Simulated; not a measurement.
**Tc of LuBi (Fm-3m) from its phonons**

Aim: the phonon-mediated transition temperature of LuBi (Fm-3m) at ambient pressure, over a range of μ*. The cell shown first is a relaxed one, from steps not shown here.

Method: DFT PBEsol, scalar-relativistic, plane waves, PAW.

## 1. The cell after earlier relaxation steps

The structure is cubic, space group Fm-3m (No. 225). The conventional cell has a = 6.134 Å, b = 6.134 Å, c = 6.134 Å, α = 90.00°, β = 90.00°, γ = 90.00°. Nearest to Lu lie 6 Bi at 3.07 Å. Nearest to Bi lie 6 Lu at 3.07 Å. Farther neighbours are not listed.

Coordinates:

```cif
data_structure
_symmetry_space_group_name_H-M 'P 1'
_symmetry_Int_Tables_number 1
_cell_length_a 4.3377
_cell_length_b 4.3377
_cell_length_c 4.3377
_cell_angle_alpha 60.000
_cell_angle_beta 60.000
_cell_angle_gamma 60.000
_cell_volume 57.71
loop_
_atom_site_label
_atom_site_type_symbol
_atom_site_fract_x
_atom_site_fract_y
_atom_site_fract_z
_atom_site_occupancy
Lu1 Lu 0.50000 0.50000 0.50000 1
Bi2 Bi 0.00000 0.00000 0.00000 1
```

## 2. Resistivity: q 2×2×2, k 6×6×6, scattering 12×12×12

The run that gives the couplings also evaluates McMillan's and Allen and Dynes's formulas and, where asked, the Eliashberg equations, over a range of μ*.

input.yaml

```yaml
crystal:
  lattice:
    - [0.0, 3.0672106035, 3.0672106035]
    - [3.0672106035, 0.0, 3.0672106035]
    - [3.0672106035, 3.0672106035, 0.0]
  atoms:
    - { symbol: Lu, position: [0.5, 0.5, 0.5] }
    - { symbol: Bi, position: [0.0, 0.0, 0.0] }
kpoints:
  mp_grid: { grid: [6, 6, 6] }
hamiltonian:
  xc: pbesol
scf:
  occupations: { method: methfessel_paxton, width: 0.2 }
output:
  eigenvalues: true
phonons:
  method: dfpt
  qmesh: [2, 2, 2]
  temperatures: { t_max: 1000, t_step: 50 }
  qpath:
    path:
      - [[0.0, 0.0, 0.0], [0.5, 0.0, 0.5], [0.625, 0.25, 0.625]]
      - [[0.375, 0.375, 0.75], [0.0, 0.0, 0.0], [0.5, 0.5, 0.5], [0.5, 0.25, 0.75], [0.5, 0.0, 0.5]]
    npoints: 10
  electrical_resistivity:
    mesh: [12, 12, 12]
    temperatures: [20.0, 50.0, 80.0, 100.0, 150.0, 200.0, 273.0, 300.0, 400.0, 500.0, 600.0, 800.0]
  superconductivity: { mesh: [12, 12, 12] }
```

Run with:

```console
$ dft run input.yaml --threads 4 --pin off --max-ram 10240MiB --backend cpu --events-out ev --progress --plain --runs-dir out
```

Numbers of over 12 decimals in the logs are rounded to 6 here.

The program printed:

```text
Engine: dft, x86_64-unknown-linux-gnu
Pseudopotentials: kind: paw
Pseudopotential: Lu, paw, valence charge 25, recommended cutoff 420 eV (normal), Lu.paw
Pseudopotential: Bi, paw, valence charge 15, recommended cutoff 420 eV (normal), Bi.paw
Functional definition: PBEsol
  exchange = pbesol_x
  correlation = pbesol_c
Crystal: 2 atoms, lattice volume = 57.711 Å³
Basis set: ecut = 420 eV, 1139 PW (Γ), exchange–correlation on 60×60×60 points (8 copies of the dense FFT grid, shifted against one another)
Bands: 24, of which v1, the nominal top of the filled ones, is band 20 counted from 1 (19 counted from 0)
Symmetry: 48 space group operations
k-points: 16 of 216
Non-local potential: Lu, projectors of the file, l = 0: 3, l = 1: 2, l = 2: 2, l = 3: 3
Non-local potential: Bi, projectors of the file, l = 0: 2, l = 1: 2, l = 2: 2, l = 3: 2
PAW form: soft (Blöchl's): semilocal exchange-correlation on the pseudo side does not see the compensation charge
PAW frozen core: Lu, regenerated for the run's functional, and the local potential with it (the file was generated under x = pbe(κ = 0.804, μ = 0.219515), c = pbe(β = 0.066725))
PAW frozen core: Bi, regenerated for the run's functional, and the local potential with it (the file was generated under x = pbe(κ = 0.804, μ = 0.219515), c = pbe(β = 0.066725))
PAW one-centre angular grid: Lu, 590 points (default); XC on 64 Gauss nodes
PAW one-centre angular grid: Bi, 590 points (default); XC on 64 Gauss nodes
Initial density: superposition of atomic densities (neutral atoms: chi_scale 0, normalization atom), corrected by the library's trained network
Initial wavefunctions: pseudopotential atomic-orbital guess
Functional: x = pbesol(κ = 0.804, μ = 0.123457), c = pbesol(β = 0.046)
SCF iter   1: F=—  HF=-26854.991892 eV  |F-HF|=—  |Δ(HF+E_count)|=         —  Δρ=1.88e-3  dr2=2.10e-3  ethr=1.77e-3  ⟨swp⟩=5.1  Hψ=1751  notcnv=0
preconditioner: auto → Kerker (q_TF=auto, 2.567 Å⁻¹)  [metal: Δε(μ)=0.068 eV  Ē_g=15.716 eV  σ=0.200 eV  W_gap=0.28  n_scr=14 (ndim 8)  ℏωp=30.1 eV  f_vac=0.000  D(μ)=0.72/eV (n_scr^D=0)]
SCF iter   2: F=—  HF=-26854.988681 eV  |F-HF|=—  |Δ(HF+E_count)|=   3.21e-3  S|Δr|=    0.00e0  Δρ=1.05e-3  dr2=7.81e-4  ethr=5.24e-6  ⟨swp⟩=3.3  Hψ=1053  notcnv=0
SCF iter   3: F=—  HF=-26854.988804 eV  |F-HF|=—  |Δ(HF+E_count)|=   1.23e-4  S|Δr|=    0.00e0  Δρ=6.61e-4  dr2=1.71e-4  ethr=1.95e-6  ⟨swp⟩=2.1  Hψ=703  notcnv=0
SCF iter   4: F=—  HF=-26854.988605 eV  |F-HF|=—  |Δ(HF+E_count)|=   1.99e-4  S|Δr|=    0.00e0  Δρ=2.50e-4  dr2=5.66e-5  ethr=4.28e-7  ⟨swp⟩=3.1  Hψ=874  notcnv=0
SCF iter   5: F=—  HF=-26854.988600 eV  |F-HF|=—  |Δ(HF+E_count)|=   5.90e-6  S|Δr|=    0.00e0  Δρ=7.90e-5  dr2=6.43e-6  ethr=1.42e-7  ⟨swp⟩=2.6  Hψ=703  notcnv=0
SCF iter   6: F=—  HF=-26854.988578 eV  |F-HF|=—  |Δ(HF+E_count)|=   2.14e-5  S|Δr|=    0.00e0  Δρ=2.14e-5  dr2=2.42e-7  ethr=1.61e-8  ⟨swp⟩=2.0  Hψ=702  notcnv=0
SCF iter   7: F=—  HF=-26854.988577 eV  |F-HF|=—  |Δ(HF+E_count)|=   5.83e-7  S|Δr|=    0.00e0  Δρ=9.33e-6  dr2=5.14e-8  ethr=6.05e-10  ⟨swp⟩=2.8  Hψ=707  notcnv=0
SCF iter   8: F=—  HF=-26854.988577 eV  |F-HF|=—  |Δ(HF+E_count)|=   1.78e-7  S|Δr|=    0.00e0  Δρ=5.72e-6  dr2=1.37e-8  ethr=1.28e-10  ⟨swp⟩=2.7  Hψ=764  notcnv=0
SCF iter   9: F=—  HF=-26854.988577 eV  |F-HF|=—  |Δ(HF+E_count)|=   1.82e-8  S|Δr|=    0.00e0  Δρ=8.32e-7  dr2=6.35e-10  ethr=3.43e-11  ⟨swp⟩=2.8  Hψ=774  notcnv=0
SCF iter  10: F=—  HF=-26854.988577 eV  |F-HF|=—  |Δ(HF+E_count)|=  3.27e-10  S|Δr|=    0.00e0  Δρ=2.00e-7  dr2=2.84e-11  ethr=1.59e-12  ⟨swp⟩=2.6  Hψ=746  notcnv=0
[...]
SCF 1 converged in 11 iterations: F = -26854.988577 eV  dr2 = 3.44e-13
  greatest PAW one-centre occupation: 0.998 electrons in one spin orbital (limit 2), on the Lu atom at site 0 (counted from 0), in its partial waves of l = 0
Initial density: read from a saved state, or passed on in memory by an earlier SCF of this step, an earlier step, the calling program or the single point that the run made first
[...]
eigensolver tolerance schedule: the retry pair's looser diagonalisation over-reported the residual by 83575.03 of it (diagonalisation noise at 1.27 of the residual, at the tolerance the schedule requests for it); recorded, not acted on — ethr = c·dr2/N_el stays at c = 1.0e-1
preconditioner: auto → Kerker (q_TF=auto, 2.567 Å⁻¹)  [metal: Δε(μ)=0.072 eV  Ē_g=15.762 eV  σ=0.200 eV  W_gap=0.29  n_scr=14 (ndim 8)  ℏωp=30.1 eV  f_vac=0.000  D(μ)=0.71/eV (n_scr^D=0)]
[...]
SCF 2 converged in 4 iterations: F = -26854.988577 eV  dr2 = 6.93e-12
phonons: the bands overlap, so this run is a metal and interpolates without the dipole-dipole term. If the crystal is really an insulator or semiconductor, its LO-TO splitting is missing
NSCF: frozen V_eff on 16 k-points
NSCF: frozen V_eff on 30 k-points
DFPT response loops at q = (0, 0, 0) (fractional): preconditioner auto → Kerker (q_TF=auto, 2.567 Å⁻¹) (partly filled bands, converged f_vac=0.000); β = 1.00, the filter's whole step (`scf.mixing.beta` (0.50) is not read by the response loops under this deck's `scf.mixing.preconditioner`; to damp them name `kerker` or `kerker_dos`, under which they read `scf.mixing.beta`, and type it under 1.00, their step now; both keys bind the ground state too); Broyden in place of MSR1
NSCF: frozen V_eff on 136 k-points
DFPT response loops at q = (0, 0, -0.5) (fractional): mixed as the last ones told, above
NSCF: frozen V_eff on 92 k-points
DFPT response loops at q = (0, -0.5, -0.5) (fractional): mixed as the last ones told, above
[...]
SCF iter   2: F=—  HF=-26854.988681 eV  |F-HF|=—  |Δ(HF+E_count)|=   3.21e-3  S|Δr|=    0.00e0  Δρ=1.05e-3  dr2=7.81e-4  ethr=5.24e-6  ⟨swp⟩=3.3  Hψ=1053  notcnv=0
SCF iter   3: F=—  HF=-26854.988804 eV  |F-HF|=—  |Δ(HF+E_count)|=   1.23e-4  S|Δr|=    0.00e0  Δρ=6.61e-4  dr2=1.71e-4  ethr=1.95e-6  ⟨swp⟩=2.1  Hψ=703  notcnv=0
SCF iter   4: F=—  HF=-26854.988605 eV  |F-HF|=—  |Δ(HF+E_count)|=   1.99e-4  S|Δr|=    0.00e0  Δρ=2.50e-4  dr2=5.66e-5  ethr=4.28e-7  ⟨swp⟩=3.1  Hψ=874  notcnv=0
SCF iter   5: F=—  HF=-26854.988600 eV  |F-HF|=—  |Δ(HF+E_count)|=   5.90e-6  S|Δr|=    0.00e0  Δρ=7.90e-5  dr2=6.43e-6  ethr=1.42e-7  ⟨swp⟩=2.6  Hψ=703  notcnv=0
SCF iter   6: F=—  HF=-26854.988578 eV  |F-HF|=—  |Δ(HF+E_count)|=   2.14e-5  S|Δr|=    0.00e0  Δρ=2.14e-5  dr2=2.42e-7  ethr=1.61e-8  ⟨swp⟩=2.0  Hψ=702  notcnv=0
SCF iter   7: F=—  HF=-26854.988577 eV  |F-HF|=—  |Δ(HF+E_count)|=   5.83e-7  S|Δr|=    0.00e0  Δρ=9.33e-6  dr2=5.14e-8  ethr=6.05e-10  ⟨swp⟩=2.8  Hψ=707  notcnv=0
[...]
800.00      6.2011e1              no      6.2011e1      6.2011e1      6.2010e1        6.3084e1          5.8544e1
  mean free path at 20 K (of a tensor a third of its trace): 3522 nm by what each carries, 2613 by the Fermi surface alone
  Hall coefficient in a weak field at 20 K (a third of the trace): 2.790e-9 m³/C (as a tensor it moves by 3.0 % between the two finest meshes); by each state's relaxation time: 1.466e-9 m³/C; by a constant relaxation time: 7.645e-10 m³/C
  mean free path at 50 K (of a tensor a third of its trace): 350 nm by what each carries, 273 by the Fermi surface alone
  Hall coefficient in a weak field at 50 K (a third of the trace): 2.342e-9 m³/C (as a tensor it moves by 18.1 % between the two finest meshes); by each state's relaxation time: 1.531e-9 m³/C; by a constant relaxation time: 7.804e-10 m³/C
  mean free path at 80 K (of a tensor a third of its trace): 138 nm by what each carries, 116 by the Fermi surface alone
  Hall coefficient in a weak field at 80 K (a third of the trace): 1.709e-9 m³/C (as a tensor it moves by 16.3 % between the two finest meshes); by each state's relaxation time: 1.085e-9 m³/C; by a constant relaxation time: 7.984e-10 m³/C
  mean free path at 100 K (of a tensor a third of its trace): 98.0 nm by what each carries, 83.8 by the Fermi surface alone
  Hall coefficient in a weak field at 100 K (a third of the trace): 1.560e-9 m³/C (as a tensor it moves by 17.1 % between the two finest meshes); by each state's relaxation time: 9.802e-10 m³/C; by a constant relaxation time: 8.073e-10 m³/C
  mean free path at 150 K (of a tensor a third of its trace): 58.0 nm by what each carries, 50.5 by the Fermi surface alone
  Hall coefficient in a weak field at 150 K (a third of the trace): 1.437e-9 m³/C (as a tensor it moves by 19.3 % between the two finest meshes); by each state's relaxation time: 8.964e-10 m³/C; by a constant relaxation time: 8.217e-10 m³/C
  mean free path at 200 K (of a tensor a third of its trace): 41.7 nm by what each carries, 36.6 by the Fermi surface alone
  Hall coefficient in a weak field at 200 K (a third of the trace): 1.406e-9 m³/C (as a tensor it moves by 21.0 % between the two finest meshes); by each state's relaxation time: 8.772e-10 m³/C; by a constant relaxation time: 8.297e-10 m³/C
  mean free path at 273 K (of a tensor a third of its trace): 29.8 nm by what each carries, 26.3 by the Fermi surface alone
  Hall coefficient in a weak field at 273 K (a third of the trace): 1.392e-9 m³/C (as a tensor it moves by 22.3 % between the two finest meshes); by each state's relaxation time: 8.704e-10 m³/C; by a constant relaxation time: 8.350e-10 m³/C
  mean free path at 300 K (of a tensor a third of its trace): 27.0 nm by what each carries, 23.8 by the Fermi surface alone
  Hall coefficient in a weak field at 300 K (a third of the trace): 1.390e-9 m³/C (as a tensor it moves by 22.6 % between the two finest meshes); by each state's relaxation time: 8.697e-10 m³/C; by a constant relaxation time: 8.358e-10 m³/C
  mean free path at 400 K (of a tensor a third of its trace): 19.9 nm by what each carries, 17.7 by the Fermi surface alone
  Hall coefficient in a weak field at 400 K (a third of the trace): 1.386e-9 m³/C (as a tensor it moves by 23.5 % between the two finest meshes); by each state's relaxation time: 8.698e-10 m³/C; by a constant relaxation time: 8.365e-10 m³/C
  mean free path at 500 K (of a tensor a third of its trace): 15.8 nm by what each carries, 14.1 by the Fermi surface alone
  Hall coefficient in a weak field at 500 K (a third of the trace): 1.385e-9 m³/C (as a tensor it moves by 24.2 % between the two finest meshes); by each state's relaxation time: 8.730e-10 m³/C; by a constant relaxation time: 8.354e-10 m³/C
  mean free path at 600 K (of a tensor a third of its trace): 13.1 nm by what each carries, 11.7 by the Fermi surface alone
  Hall coefficient in a weak field at 600 K (a third of the trace): 1.388e-9 m³/C (as a tensor it moves by 24.8 % between the two finest meshes); by each state's relaxation time: 8.784e-10 m³/C; by a constant relaxation time: 8.336e-10 m³/C
  mean free path at 800 K (of a tensor a third of its trace): 9.73 nm by what each carries, 8.83 by the Fermi surface alone
  Hall coefficient in a weak field at 800 K (a third of the trace): 1.399e-9 m³/C (as a tensor it moves by 26.1 % between the two finest meshes); by each state's relaxation time: 8.956e-10 m³/C; by a constant relaxation time: 8.284e-10 m³/C
  the resistivity times a path that all electrons share, by the Fermi surface of the deck's mesh alone (a third of the trace): 5.476e-15 Ω·m²
  not converged in the mesh (λ; λ_tr; the resistivity at 20 K by 24.14 %; the resistivity at 50 K by 57.51 %; the resistivity at 80 K by 61.56 %; the resistivity at 100 K by 62.26 %; the resistivity at 150 K by 62.71 %; the resistivity at 200 K by 62.64 %; the resistivity at 273 K by 62.25 %; the resistivity at 300 K by 62.06 %; the resistivity at 400 K by 61.27 %; the resistivity at 500 K by 60.38 %; the resistivity [...]
  vibrations of 8 cells: unjudged by the run; compare a larger repeat
  the changes of the potential over all sites missed a rigid shift's by 0.00 % (the site terms' by 0.01 %)
  at the force constants' own smearing the fine mesh and the k-points of their solves give squared frequencies that differ by 11.7 % of the larger at the most, at (0, -0.5, -0.5)
--- Superconductivity: potentials and phonons of a 2×2×2 supercell ---
           mesh         λ    ħω_log (meV)  μ* declared at (meV)
       12×12×12    0.1206           9.802               12.067
          6×6×6    0.1337          10.573               12.362
          3×3×3    0.1118          11.074               12.406
  λ by the species' shares of the modes' patterns: Lu 0.0608, Bi 0.0598
  with the Fermi level up to 16.0 meV (the hardest mode) off, states and modes as they are: density of states 0.1448 to 0.1472 /eV of one spin and cell, λ 0.1196 to 0.1218
  transition temperature on the deck's mesh (K), isotropic and anisotropic, restricted to the Fermi surface (FSR) and over the full bandwidth (FBW), and the last with the density of states resolved in a narrower window:
        μ*   McMillan   Allen–Dynes      iso. FSR      iso. FBW    aniso. FSR    aniso. FBW  narrow window
      0.08      0.000         0.000    none_found    none_found    none_found    none_found     none_found
      0.10      0.000         0.000    none_found    none_found    none_found    none_found     none_found
      0.12          -             -    none_found    none_found    none_found    none_found     none_found
      0.13          -             -    none_found    none_found    none_found    none_found     none_found
      0.14          -             -    none_found    none_found    none_found    none_found     none_found
      0.16          -             -    none_found    none_found    none_found    none_found     none_found
      0.20          -             -    none_found    none_found    none_found    none_found     none_found
  none_found: no transition down to 0.1 K
  isotope coefficients −∂ln Tc/∂ln M under μ* = 0.13, the force constants as they are, of the isotropic transitions restricted to the Fermi surface and over the full bandwidth: Lu - and -, Bi - and -
  not converged in the mesh (λ): between neighbouring meshes, the two finest first, λ moves by 10.87 % and 16.34 % and the anisotropic transition temperature over the full bandwidth at μ* = 0.13 by nothing (neither mesh has one) and nothing (neither mesh has one); converged means that the two finest part by at most 2.00 % and 5.00 %
  vibrations of 8 cells: unjudged by the run; compare a larger repeat
  the changes of the potential over all sites missed a rigid shift's by 0.00 % (the site terms' by 0.01 %)
  at the force constants' own smearing the fine mesh and the k-points of their solves give squared frequencies that differ by 11.7 % of the larger at the most, at (0, -0.5, -0.5)
[key lines of the parts left out:]
SCF converged after 11 iterations
Free energy (F): -26854.988577 eV
Fermi energy:    12.918418 eV
```

Wall time 53 s (4 threads of Intel Xeon Platinum 8375C at 2.90GHz (Ice Lake), shared host); peak memory 2 GiB; 3.2 min of CPU time.

This step gave:

* volume per atom: 28.86 Å³
* metallic on mesh: yes
* gap on the k-mesh: 0 eV
* zero point energy: 0.03204 eV/cell
* share of imaginary modes in the plain interpolation between solved wavevectors: 0
* highest frequency, solved or plainly interpolated: 127.8 cm⁻¹
* Debye temperature (second moment): 169 K
* resistivity at 300 K: 23 μΩ cm
* coupling constant λ: 0.1206
* density of states at the Fermi level: 0.1457 states/eV a spin and cell
* log mean phonon energy ħω_log: 9.802 meV
* transport coupling constant λ_tr: 0.1292, 0.1292, 0.1292 (xx, yy, zz)
* Drude plasma energy: 2.574, 2.574, 2.574 eV (xx, yy, zz)
* resistivity times mean free path: 54.76, 54.76, 54.76 × 10⁻¹⁶ Ω m² (xx, yy, zz)
* second-moment phonon energy ħω₂: 12.07 meV
* coupling λ by branch: 0.0142, 0.0151, 0.0168, 0.0307, 0.0248, 0.0191 (branches by rank of frequency)

An empty cell: under 1 mK by a formula, or no transition down to the floor of the Eliashberg search. Transition temperatures:

| μ* | McMillan Tc (K) | Allen–Dynes Tc (K) |
| --- | --- | --- |
| 0.08 | - | - |
| 0.1 | - | - |
| 0.12 | - | - |
| 0.13 | - | - |
| 0.14 | - | - |
| 0.16 | - | - |
| 0.2 | - | - |

(Continued in part 2 of 2.)

[Logs are printed without paths, hosts, clocks, repeated set-up lines and the standing remarks that a program may print on its own settings, such as how far it seeks lower states.]

[Hosts, paths, dates, database ids (printed as entryN), source tags and the programs' standing remarks are cut or masked in the printed files.]
